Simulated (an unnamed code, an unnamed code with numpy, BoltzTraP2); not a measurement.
## BaO2: Seebeck coefficient, 300 K against p-type doping, fitted and tested on a withheld row

System: BaO2, 1 Ba and 2 O in the cell, space group Cmmm. Cell as run: a = 3.919, b = 3.919, c = 3.441 Å, angles 90.0, 90.0, 120.6°, 3 atoms. From the study “Band extrema and thermoelectric coefficients of BaO2”.

Method: DFT LDA, scalar-relativistic, plane waves, PAW (unnamed code). Settings shared by all rows: cutoff 420 eV. Semilocal functionals usually give gaps that are too small, and light masses that are too light along with them. Spin–orbit coupling is left out, which can shift and split bands of the heavier elements.

Boltzmann transport in rigid bands with a constant relaxation time, without phonon drag. Mean of the diagonal.

Results; the value marked ? is withheld:

| p-type doping (cm⁻³) | Seebeck coefficient, 300 K (μV/K) |
| --- | --- |
| 1.000e17 | 793.5 |
| 1.000e18 | 595.3 |
| 3.000e18 | 501.1 |
| 1.000e19 | ? |
| 3.000e19 | 309.5 |
| 1.000e20 | 221.7 |
| 3.000e20 | 162.2 |
| 1.000e21 | 117.6 |

**Question.** What Seebeck coefficient, 300 K should the row at p-type doping = 1.000e19 cm⁻³ hold? Fit a suitable law to the other rows.

**Law.** For a non-degenerate semiconductor the Seebeck coefficient moves by (k/e) ln 10 = 198 μV/K for each decade of carriers, a straight line in log10 n. Only rows with |S| over 200 μV/K (a picked bound, near the onset of degeneracy) and past any maximum of |S| are used. In symbols, S = c0 + c1 log10 n, with Seebeck coefficient, 300 K in μV/K.

**Fit.** Least squares on 5 rows: the means are 18.5908 for log10 n and 484.22 for the value; the sums about the means are Sxx = 5.66383 and Sxy = -1084.33. So c1 = Sxy/Sxx = -191.448 and c0 = 484.22 − c1 × 18.5908 = 4043.39.

| p-type doping (cm⁻³) | log10 n | computed | fit | computed − fit |
| --- | --- | --- | --- | --- |
| 1.000e17 | 17 | 793.5 | 788.77 | 4.73 |
| 1.000e18 | 18 | 595.3 | 597.33 | -2.03 |
| 3.000e18 | 18.477 | 501.1 | 506.01 | -4.91 |
| 3.000e19 | 19.477 | 309.5 | 314.56 | -5.06 |
| 1.000e20 | 20 | 221.7 | 214.43 | 7.27 |

The slope is -191 μV/K a decade, 96 % of the non-degenerate 198.

**Prediction.** At p-type doping = 1.000e19 cm⁻³, log10 n = 19, so the law predicts 405.88 μV/K. The computed value is 399.2 μV/K, 6.68 below the prediction (1.6 % of it). The row lies between fitted rows, so this is an interpolation. The miss is 1.3 times the rms residual of the fit, 5.08.

Measured cost of this study's runs, whether or not they are used above (unnamed code, LDA, BaO2, 3 atoms, cutoff 420 eV), all on 2 threads of Arm Neoverse V1, shared host:

| run | k-mesh | dense mesh | runs | wall time |
| --- | --- | --- | --- | --- |
| SCF | 6×6×6 | – | 1 | 2.6 s |
| cell relaxation | 6×6×6 | – | 1 | 13 s |
| cell relaxation | 8×8×8 | – | 3 | 16 to 24 s each |
| SCF, dense-mesh levels and bands, from a saved state | 8×8×8 | 12×12×12 | 1 | 8.9 s |
| SCF and states at listed k-points, from a saved state | 8×8×8 | – | 1 | 6.5 s |

[Hosts, paths, dates, database ids (printed as entryN), source tags and the programs' standing remarks are cut or masked in the printed files.]
